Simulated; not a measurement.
# N_O in ZnO (P6_3mc), charge 0, part 2 of 2

One charge state (0) of a substitutional impurity in ZnO (P6_3mc), run in a cell of 72 host atoms with 1 O taken out and 1 N put in.

Plane-wave PAW DFT, r2SCAN; relaxation and single points of a defect supercell.

So far: The starting structure; Geometry, r2SCAN.

### Step 3. Single point on the relaxed structure

Level of this step: plane-wave PAW DFT, r2SCAN; single point of a neutral defect supercell on the structure relaxed with r2SCAN; PAW set soft_1.

The relaxed structure is kept and the sampling changed to a 2×2×2 shifted mesh. This run also reports how far each state near the gap is spread, and the spin density at the nuclei.

The sampling is now a 2×2×2 shifted mesh.

Input file q0_M1.point/input.yaml:

```yaml
crystal:
  checkpoint: "../q0_M1.relax.run"
  host: checkpoint
basis:
  ecutwfc: 500
  xc_grid: 2
hamiltonian:
  xc: r2scan
  pseudopotentials: { kind: paw, paw: { folder: soft_1 } }
kpoints:
  mp_grid: { grid: [2, 2, 2], shift: [0.5, 0.5, 0.5] }
magnetization:
  spin_polarized: true
  initial_magnetization: 1
  spin_locking: { lock_magnetization: hard }
scf:
  occupations: { method: fermi_dirac, width: 0.01 }
  max_iter: 100
output:
  forces: true
  eigenvalues: true
  charged_corrections:
    epsilon: [5.3, 5.3, 5.34]
    static_epsilon: [10.07, 10.07, 10.93]
    defect_position: [0.555556, 0.444444, 0.439946]
  eigenstates: { localisation: true }
  populations: true
  efg: {}
checkpoint:
  read: "../q0_M1.relax.run"
  write: "../q0_M1.point.run"
  compress: false
  write_wavefunctions: false
  write_every: 100000
```

Run with:

```console
$ dft run input.yaml --threads 4 --pin off --max-ram 15073MiB --backend cpu --events-out ev --progress --plain --runs-dir out
```

Numbers of over 12 decimals in the logs are rounded to 6 here.

Output:

```text
[...]
crystal.checkpoint: the structure is that of <dir>, a `relax` run, at its step 8: its result, under r2scan at a charge of 0 e; 72 atoms read, 0 with a starting moment; crystal.structure_sha256 for this input is
[...]
Crystal: 72 atoms, lattice volume = 850.248 Å³
Basis set: ecut = 500 eV, 21561 PW (Γ), exchange–correlation on 144×144×160 points (8 copies of the dense FFT grid, shifted against one another)
Bands: 396, of which v1, the nominal top of the filled ones, is band 324 counted from 1 (323 counted from 0)
Symmetry: 1 space group operations
[...]
k-points: 4 of 8 (time reversal used)
[...]
Stability of the state it starts from, as read at its close in the collinear treatment: not read, because the mixer in use, unlike msr1, does not test its closes by its own steps (another_mixer); its run was given moments
Starting moments: Σ|m| = 1 μB on 72 of 72 sites; this step starts from the density that it was given
[...]
SCF iter  14: F=-140031.621789 eV  HF=-140031.621789 eV  |F-HF|=3.78e-10  |Δ(HF+E_count)|=   4.09e-8  Δρ=1.59e-6 (↑1.49e-6 ↓1.59e-6)  dr2=4.17e-8  dr2_τ=3.28e-10  dr2_m=5.78e-10  M=1.000 μB ∫|m|=1.153 μB  ethr=1.55e-11  ⟨swp⟩=5.8  Hψ=9846  notcnv=0
SCF 1 converged in 14 iterations: F = -140031.621789 eV  dr2 = 4.17e-8
[...]
this state was not tested for a lower state beside it, because the mixer in use, unlike msr1, does not test its closes by its own steps (another_mixer; see scf.mixing.algorithm and scf.lower_state_search)
SCF converged after 14 iterations
Magnetization: 1.0000 μB (324.0000 up, 323.0000 down)
Absolute magnetization: 1.1625 μB (∫|ρ↑−ρ↓|, with the PAW one-centre terms)
[...]
Per-site moments (μB) at R_I (Å): [(0.000256667, 0.813819), (0.000289905, 0.811788), (0.0027682, 0.807741), [... 69 left out ...]
Free energy (F): -140031.621789 eV
[...]
Internal energy: -140031.621789 eV  (E = F + TS)
E sigma→0 (E₀):  -140031.621789 eV
Fermi energy:    7.258328 (↑ 7.983879, ↓ 7.258327) eV
[...]
--- Forces (eV/Å), atoms counted from 1 ---
  atom   1  Zn     0.00199111     0.02430667    -0.00841456
  atom   2  Zn     0.00986829    -0.00127913     0.00958879
  [... 25 atoms left out ...]
  atom  28  O     -0.00633906    -0.02583053    -0.04625155
  [... 1 atom left out ...]
  atom  30  Zn     0.05719238    -0.02558477    -0.05321335
  [... 2 atoms left out ...]
  atom  33  Zn    -0.01375695    -0.03528282    -0.00540387
  [... 1 atom left out ...]
  atom  35  N     -0.05588183     0.00290883    -0.00291787
  [... 1 atom left out ...]
  atom  37  Zn    -0.00755107     0.01671424     0.01070173
  atom  38  Zn     0.06418424     0.04861819    -0.00392759
  [... 1 atom left out ...]
  atom  40  O     -0.00569778    -0.00410657     0.00532443
  [... 18 atoms left out ...]
  atom  59  O     -0.02783394     0.00264395    -0.01398518
  atom  60  O     -0.02758248    -0.00495911     0.02669296
  [... 1 atom left out ...]
  atom  62  Zn     0.00886071     0.02833982     0.07163270
  [... 10 atoms left out ...]
  max |Σ_I F_I| component: 9.93e-3 eV/Å
--- PAW observables at the nuclei: V_zz in 10²¹ V/m², potentials from the cell's mean, atoms counted from 1 ---
  [... 54 lines on atoms farther from the defect left out ...]
  atom  28  O  V_zz =    +0.386612   η = 0.6238   by run symmetry: allowed
            electrostatic potential = -623.915273 V   contact ρ = 2155.494926 e/Å³   contact ρ_s (e/Å³): all electrons +0.030560, valence +0.071385
  [... 2 lines on atoms farther from the defect left out ...]
  atom  30  Zn V_zz =    -4.772029   η = 0.4289   by run symmetry: allowed
[...]
atom  33  Zn V_zz =    -1.181396   η = 0.8972   by run symmetry: allowed
[...]
atom  35  N  V_zz =    +9.015748   η = 0.0682   by run symmetry: allowed
[...]
atom  37  Zn V_zz =    -1.064618   η = 0.3462   by run symmetry: allowed
[...]
atom  38  Zn V_zz =    +3.460403   η = 0.7386   by run symmetry: allowed
[...]
atom  40  O  V_zz =    +1.358944   η = 0.0912   by run symmetry: allowed
[...]
atom  59  O  V_zz =    +0.695413   η = 0.2403   by run symmetry: allowed
[...]
atom  60  O  V_zz =    +1.019626   η = 0.2115   by run symmetry: allowed
[...]
atom  62  Zn V_zz =    -4.058782   η = 0.6075   by run symmetry: allowed
[...]
--- Band table (eV; the first three rows and the last of 8) ---
[...]
[... further k-points left out ...]
--- Löwdin populations: 72 sites ---
  site symbol       q [e]    m [muB]
     0     Zn     10.5198    -0.0001
     1     Zn     10.5184     0.0001
  [... 25 atoms left out ...]
    27      O      7.3067     0.0241
  [... 1 atom left out ...]
    29     Zn     10.5237     0.0097
  [... 2 atoms left out ...]
    32     Zn     10.5142     0.0181
  [... 1 atom left out ...]
    34      N      6.4313     0.6554
  [... 1 atom left out ...]
    36     Zn     10.5188    -0.0004
    37     Zn     10.5060     0.0240
  [... 1 atom left out ...]
    39      O      7.2930     0.0556
  [... 18 atoms left out ...]
    58      O      7.3034     0.0336
    59      O      7.2975     0.0451
  [... 1 atom left out ...]
    61     Zn     10.5219     0.0114
  [... 10 atoms left out ...]
  spilling = 0.009210 (of n_electrons = 647.000000)
```

Wall time 8.5 min (4 threads of Arm Neoverse V2, shared host); peak memory 8.3 GiB.

Under r2SCAN at a 2×2×2 shifted mesh the largest force component on this structure is 0.07 eV/Å.

From eigenstates.tsv, first k-point; energies on the run's zero. The participation number counts the atoms that a state is spread over, of 72; bands count from 0.

```csv
spin,band,energy (eV),occupation,participation,largest share on,share
down,317,6.457,1.00,45.6,O56,0.04
down,318,6.482,1.00,50.4,O39,0.04
down,319,6.582,1.00,53.2,O20,0.03
down,320,6.645,1.00,55.0,O7,0.03
down,321,6.803,1.00,9.3,N35,0.29
down,322,6.925,1.00,11.1,N35,0.26
down,323,7.482,0.00,5.0,N35,0.42
down,324,9.601,0.00,70.9,O55,0.02
down,325,10.448,0.00,59.8,O15,0.02
down,326,10.529,0.00,59.5,O39,0.03
down,327,10.770,0.00,69.6,O51,0.02
up,318,6.467,1.00,54.0,O39,0.04
up,319,6.504,1.00,59.7,N35,0.04
up,320,6.583,1.00,50.0,N35,0.05
up,321,6.664,1.00,28.5,N35,0.14
up,322,6.698,1.00,27.1,N35,0.15
up,323,6.818,1.00,19.2,N35,0.18
up,324,9.585,0.00,71.0,O55,0.02
up,325,10.424,0.00,59.5,O47,0.02
up,326,10.500,0.00,59.4,O39,0.03
up,327,10.745,0.00,70.0,O4,0.02
up,328,11.337,0.00,57.0,O51,0.02
```

Under r2SCAN at the first k-point of a 2×2×2 shifted mesh, the highest filled state is spin down, spread over 11 of 72 atoms, and the lowest empty one, 0.56 eV above it, is spin down, spread over 5 of 72 atoms.

Löwdin populations of the atoms near the centre, and their excess over far atoms of the same element, which can also hold differences between inequivalent host sites (the log counts sites from 0):

```csv
atom,distance from the centre (Å),electrons,excess
N35,0.03,6.431,-
Zn30,1.94,10.524,0.006
Zn62,1.95,10.522,0.004
Zn33,1.96,10.514,-0.003
Zn38,1.97,10.506,-0.012
O40,3.15,7.293,-0.023
O60,3.18,7.298,-0.018
O28,3.19,7.307,-0.009
```

The largest moments in the atoms' spheres: N35 0.43, Zn38 0.05, O40 0.05, Zn33 0.04, O60 0.04, Zn62 0.03 μB.

Isotropic hyperfine couplings from the contact spin densities (Fermi contact term with core polarisation, no dipolar part), the largest:

```csv
atom,isotope,distance from the centre (Å),contact spin density (e/Å³),A (MHz)
N35,14N,0.03,0.628,30.1
Zn30,67Zn,1.94,-0.662,-27.5
Zn62,67Zn,1.95,-0.581,-24.1
O40,17O,3.15,0.129,-11.5
Zn33,67Zn,1.96,-0.250,-10.4
O60,17O,3.18,0.0831,-7.5
O59,17O,3.23,0.0720,-6.5
O11,17O,3.24,0.0502,-4.5
O28,17O,3.19,0.0306,-2.7
O27,17O,3.24,0.0302,-2.7
```

From the caveats of place-levels on the r2SCAN run of this state at a 2×2×2 shifted mesh, each cut to its opening words:

- charge 0 (1 μB): flagged: stability check not made

### Step 4. Outcome

- charge: 0
- total moment: 1.00 μB, locked in the input
- energy gained in the first finished relaxation of this state as set up: 1.21 eV, from the randomly displaced start
- largest displacement from the ideal sites: 0.08 Å
- neighbours of N35: Zn 1.93, Zn 1.93, Zn 1.96, Zn 1.99, O 3.16, O 3.18, O 3.19, Zn 3.21, O 3.21, O 3.22, O 3.23, O 3.23 Å
- move of N35 off its site: 0.03 Å
- highest filled state at the first k-point: spin down, spread over 11 of 72 atoms
- lowest empty state at the first k-point: 0.56 eV above it, spin down, spread over 5 of 72 atoms
- largest moment in an atom's sphere: 0.43 μB on N35
- largest contact hyperfine coupling: 30 MHz (14N, N35)

At charge 0 the cell relaxes by 1.21 eV from its start (a figure that depends in part on that start) in its first finished relaxation; after the last one (r2SCAN) atoms stand up to 0.08 Å from the ideal sites; at the first k-point the highest filled state is spread over 11 of 72 atoms and the lowest empty one lies 0.56 eV above it. place-levels (r2SCAN) holds charge 0 at 1 μB, and puts (+1/0) at -0.02 eV (with band filling) and (0/−1) at 0.62 eV above the valence top, with a gap of 1.23 eV. The energy fell by 1.212 eV from the randomly displaced start; against the sites as typed, Zn33 ends farthest off, by 0.08 Å, once the mean shift is taken out. What this leaves open: r2SCAN makes the gap too small and tends to spread out bound carriers.

[Logs are printed without paths, hosts, clocks, repeated set-up lines and the standing remarks that a program may print on its own settings, such as how far it seeks lower states.]

[Hosts, paths, dates, database ids (printed as entryN), source tags and the programs' standing remarks are cut or masked in the printed files.]

[A defect's name tells the site on which it was built; relaxed atoms can leave that site.]

[For some hosts the program warned that the k-mesh of the response run may be too coarse for force constants and the static dielectric constant; such warnings are not shown here.]
